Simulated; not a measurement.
**Collinear magnetic orders of LaCo2P2**

Does LaCo2P2 prefer parallel or opposed moments?

Method: PBEsol; plane-wave spin-polarised DFT, collinear, default PAW files, self-consistent single point.

**Measured values to reproduce.**

“Co-existence of short- and long-range magnetic order in LaCo2P2” (2021, arxiv:2107.02560) quotes from earlier work for LaCo2P2, tetragonal ThCr2Si2-type (polycrystalline, earlier study): moment (ordered moment per Co, perpendicular to [001]) 0.44 ± 0.03 μB [Literature value from an earlier neutron study; in-plane direction not resolved by powder …].

This is a report of a sequence of runs, with most program output left out.

In doubt: warnings of the run leave room for a lower electronic state (step 3), so energies may not be the lowest and differences between runs may mislead.

## Step 1: The starting structure

Symmetry: I4/mmm, No. 139, tetragonal system. The conventional cell has a = 3.800 Å, b = 3.800 Å, c = 11.014 Å, α = 90.00°, β = 90.00°, γ = 90.00°. Nearest to La lie 8 P at 3.15 Å and 8 Co at 3.35 Å. Co has 4 P at 2.20 Å and 4 Co at 2.69 Å and 4 La at 3.35 Å nearest. Nearest to P lie 4 Co at 2.20 Å and 4 La at 3.15 Å. Farther neighbours are not listed.

As a file:

```cif
data_structure
_symmetry_space_group_name_H-M 'I4/mmm'
_symmetry_Int_Tables_number 139
_cell_length_a 3.8004
_cell_length_b 3.8004
_cell_length_c 11.0141
_cell_angle_alpha 90.000
_cell_angle_beta 90.000
_cell_angle_gamma 90.000
_cell_volume 159.08
loop_
_atom_site_label
_atom_site_type_symbol
_atom_site_symmetry_multiplicity
_atom_site_Wyckoff_symbol
_atom_site_fract_x
_atom_site_fract_y
_atom_site_fract_z
_atom_site_occupancy
La1 La 2 a 0.00000 0.00000 0.00000 1
Co1 Co 4 d 0.00000 0.50000 0.25000 1
P1 P 4 e 0.00000 0.00000 0.35035 1
```

## Step 2: Order 1, typed as ferro ++

The first start has every moment pointing the same way.

Contents of input.yaml:

```yaml
crystal:
  lattice:
    - [-1.9001893235, 1.9001893235, 5.5070500327]
    - [1.9001893235, -1.9001893235, 5.5070500327]
    - [1.9001893235, 1.9001893235, -5.5070500327]
  atoms:
    - { symbol: La, position: [0.0, 0.0, 0.0] }
    - { symbol: Co, position: [0.75, 0.25, 0.5], spin: 2.0 }
    - { symbol: Co, position: [0.25, 0.75, 0.5], spin: 2.0 }
    - { symbol: P, position: [0.35034909, 0.35034909, 0.0] }
    - { symbol: P, position: [0.64965091, 0.64965091, 0.0] }
magnetization:
  spin_polarized: true
kpoints:
  mp_grid: { grid: [14, 14, 14] }
hamiltonian:
  xc: pbesol
scf:
  occupations: { method: fermi_dirac, width: 0.1 }
  lower_state_search: "off"
checkpoint:
  write: ground.run
  compress: false
  write_wavefunctions: false
  write_every: 100000
```

Launch:

```sh
$ dft run input.yaml --threads 4 --pin off --max-ram 8192MiB --backend cpu --events-out ev --progress --plain --runs-dir out
```

Elapsed: 31 s, on 4 threads of Arm Neoverse V2, shared host; peak memory 1.1 GiB; 2 min of CPU time.

Site moment by atom:

| atom | site moment (μB) |
| --- | --- |
| La1 | 0.012 |
| Co2 | 0.462 |
| Co3 | 0.462 |
| P4 | 0.007 |
| P5 | 0.007 |

The run ends ferromagnetic, with moments up to 0.462 μB.

## Step 3: Run 2 (antiferro +−)

Now an order with opposed moments, at the same cutoff and smearing.

input.yaml, as its differences from that of step 2:

```diff
@@ -8,3 +8,3 @@
     - { symbol: Co, position: [0.75, 0.25, 0.5], spin: 2.0 }
-    - { symbol: Co, position: [0.25, 0.75, 0.5], spin: 2.0 }
+    - { symbol: Co, position: [0.25, 0.75, 0.5], spin: -2.0 }
     - { symbol: P, position: [0.35034909, 0.35034909, 0.0] }
```

Elapsed: 88 s, on 4 threads; peak memory 1.1 GiB.

The site moment vanishes on all atoms.

The run ends non-magnetic by the rule used here (no moment over 0.15 μB; the largest is 0.000), 4.43 meV an atom above the first run in free energy.

## Step 4: Start 3: antiferro q=(0,0,1/2) +−−+

Wavevectors q are in fractions of the reciprocal vectors of the first cell as typed.

The cell is doubled to 10 atoms to hold this order.

input.yaml, the sections that differ from step 3:

```yaml
crystal:
  lattice:
    - [-1.9001893235, 1.9001893235, 5.5070500327]
    - [1.9001893235, -1.9001893235, 5.5070500327]
    - [3.800378647, 3.800378647, -11.0141000654]
  atoms:
    - { symbol: La, position: [0.0, 0.0, 0.0] }
    - { symbol: La, position: [0.0, 0.0, 0.5] }
    - { symbol: Co, position: [0.75, 0.25, 0.25], spin: 2.0 }
    - { symbol: Co, position: [0.75, 0.25, 0.75], spin: -2.0 }
    - { symbol: Co, position: [0.25, 0.75, 0.25], spin: -2.0 }
    - { symbol: Co, position: [0.25, 0.75, 0.75], spin: 2.0 }
    - { symbol: P, position: [0.35034909, 0.35034909, 0.0] }
    - { symbol: P, position: [0.35034909, 0.35034909, 0.5] }
    - { symbol: P, position: [0.64965091, 0.64965091, 0.0] }
    - { symbol: P, position: [0.64965091, 0.64965091, 0.5] }
kpoints:
  mp_grid: { grid: [14, 14, 7] }
# magnetization, hamiltonian, scf, checkpoint: as in step 3
```

The job ended after 84 s (4 threads; peak memory 2.7 GiB; 5.5 min of CPU time).

Site moment by atom:

| atom | site moment (μB) |
| --- | --- |
| La1 | 0.000 |
| La2 | 0.000 |
| Co3 | 0.227 |
| Co4 | -0.227 |
| Co5 | -0.227 |
| Co6 | 0.227 |
| P7 | 0.000 |
| P8 | 0.000 |
| P9 | 0.000 |
| P10 | 0.000 |

The run ends antiferromagnetic, with moments up to 0.227 μB, 4.10 meV an atom above the first run in free energy.

## Step 5: Start 4: antiferro q=(0,0,1/2) +−+−

A self-consistent run from these starting moments shows which magnetic state they lead to.

The cell is doubled to 10 atoms to hold this order.

input.yaml, as its differences from that of step 4:

```diff
@@ -10,4 +10,4 @@
     - { symbol: Co, position: [0.75, 0.25, 0.75], spin: -2.0 }
-    - { symbol: Co, position: [0.25, 0.75, 0.25], spin: -2.0 }
-    - { symbol: Co, position: [0.25, 0.75, 0.75], spin: 2.0 }
+    - { symbol: Co, position: [0.25, 0.75, 0.25], spin: 2.0 }
+    - { symbol: Co, position: [0.25, 0.75, 0.75], spin: -2.0 }
     - { symbol: P, position: [0.35034909, 0.35034909, 0.0] }
```

Elapsed: 87 s, on 4 threads; peak memory 2.7 GiB.

The run ends antiferromagnetic, with moments up to 0.218 μB, 4.15 meV an atom above the first run in free energy.

## Step 6: Order 5, typed as antiferro q=(1/2,1/2,1/2) +−−+

This order needs a doubled cell of 10 atoms.

This run holds the same structure in another cell (a 6.128 → 12.255 Å, b 6.128 → 11.014 Å, c 12.255 → 3.800 Å, α 143.9 → 90.0°, β 143.9 → 71.9°, γ 52.0 → 26.0°).

input.yaml, the sections that differ from step 5:

```yaml
crystal:
  lattice:
    - [-3.800378647, 3.800378647, 11.0141000654]
    - [0.0, 0.0, 11.0141000654]
    - [0.0, 3.800378647, 0.0]
  atoms:
    - { symbol: La, position: [0.0, 0.0, 0.0] }
    - { symbol: La, position: [0.5, 0.0, 0.0] }
    - { symbol: Co, position: [0.0, 0.25, 0.5], spin: 2.0 }
    - { symbol: Co, position: [0.5, 0.25, 0.5], spin: -2.0 }
    - { symbol: Co, position: [0.5, 0.75, 0.5], spin: -2.0 }
    - { symbol: Co, position: [0.0, 0.75, 0.5], spin: 2.0 }
    - { symbol: P, position: [0.0, 0.35034909, 0.0] }
    - { symbol: P, position: [0.5, 0.35034909, 0.0] }
    - { symbol: P, position: [0.0, 0.64965091, 0.0] }
    - { symbol: P, position: [0.5, 0.64965091, 0.0] }
kpoints:
  mp_grid: { grid: [7, 14, 14] }
# magnetization, hamiltonian, scf, checkpoint: as in step 5
```

It took 49 s on 4 threads; peak memory 2 GiB; 3.2 min of CPU time.

The run ends non-magnetic by the rule used here (no moment over 0.15 μB; the largest is 0.000), 4.43 meV an atom above the first run in free energy.

## Step 7: Start 6: antiferro q=(1/2,1/2,1/2) +−+−

This order needs a doubled cell of 10 atoms.

input.yaml, as its differences from that of step 6:

```diff
@@ -10,4 +10,4 @@
     - { symbol: Co, position: [0.5, 0.25, 0.5], spin: -2.0 }
-    - { symbol: Co, position: [0.5, 0.75, 0.5], spin: -2.0 }
-    - { symbol: Co, position: [0.0, 0.75, 0.5], spin: 2.0 }
+    - { symbol: Co, position: [0.5, 0.75, 0.5], spin: 2.0 }
+    - { symbol: Co, position: [0.0, 0.75, 0.5], spin: -2.0 }
     - { symbol: P, position: [0.0, 0.35034909, 0.0] }
```

Run time: 47 s. Hardware: 4 threads; peak memory 2 GiB.

The run ends antiferromagnetic, with moments up to 0.453 μB, 0.260 meV an atom above the first run in free energy.

## Step 8: The states side by side

Lowest of the starts tried; no proof of the ground state; «order kept» is no where a typed moment turned over or fell under 0.15 μB. Ranking, by row:

| typed order | final state | order kept | energy over the lowest (meV an atom) | energy (meV a magnetic atom) | largest moment (μB) | net moment (μB a cell) | atoms |
| --- | --- | --- | --- | --- | --- | --- | --- |
| ferro ++ | ferromagnetic | yes | 0 | 0 | 0.462 | 0.967 | 5 |
| antiferro q=(1/2,1/2,1/2) +-+- | antiferromagnetic | yes | 0.26 | 0.65 | 0.453 | 0 | 10 |
| antiferro q=(0,0,1/2) +--+ | antiferromagnetic | yes | 4.1 | 10.25 | 0.227 | 0 | 10 |
| antiferro q=(0,0,1/2) +-+- | antiferromagnetic | yes | 4.147 | 10.37 | 0.218 | 0 | 10 |
| antiferro q=(1/2,1/2,1/2) +--+ | non-magnetic | no | 4.433 | 11.08 | 0 | 0 | 10 |
| antiferro +- | non-magnetic | no | 4.434 | 11.08 | 0 | 0 | 5 |

## Step 9: Outcome

```json
{"lowest state found": "ferromagnetic (typed ferro ++)", "largest site moment in that state": "0.462 μB", "net moment a cell in that state": "0.97 μB", "next state": "antiferromagnetic, 0.650 meV a magnetic atom higher"}
```

In words: Of the runs that finished, the ferromagnetic state from the start «ferro ++» lies lowest, with moments up to 0.462 μB, 0.65 meV a magnetic atom below the next, an antiferromagnetic state. The two lowest states lie so close that the mesh, the functional or spin–orbit coupling could swap them. 2 of 6 starts lost or turned typed moments, so their energies belong to the state reached, not the one typed. These are free energies at a smearing of 0.1 eV; extrapolated to zero width the step to the next state is 0.850 meV a magnetic atom.

To bear in mind: Only free energies at a smearing of 0.1 eV are compared; with states at the Fermi level the differences shift at zero width. Only 5 distinct end states were reached, which is no proof of the ground state: further patterns and wavevectors are not in the ranking. Computed site moments are spin alone, inside a sphere; measured ones hold the orbital part as well. The cell is a computed entry of a database, at its computed volume; whether it is the phase that this substance takes at low temperature was not checked, so the results belong to this structure alone. The program's own search for lower states was off in the run that this rests on.

Comparison with the measured values:

| quantity | measured | PBEsol |
| --- | --- | --- |
| moment (Co) (μB) | 0.44 | 0.46 (+4.9 %) |

Measured values from arxiv:2107.02560 (2021).

Verdict: The moment is off by +4.9 %. No cell relaxation is part of this session.

[Logs and program files are shortened in this print: banners, set-up blocks, solver, clock and traceback lines can be left out without a mark of their own.]

[Logs are printed without paths, hosts, clocks, repeated set-up lines and the standing remarks that a program may print on its own settings, such as how far it seeks lower states.]

[Hosts, paths, dates, database ids (printed as entryN), source tags and the programs' standing remarks are cut or masked in the printed files.]

[Where a cell is said to come from a database of computed structures, the database is the Materials Project.]
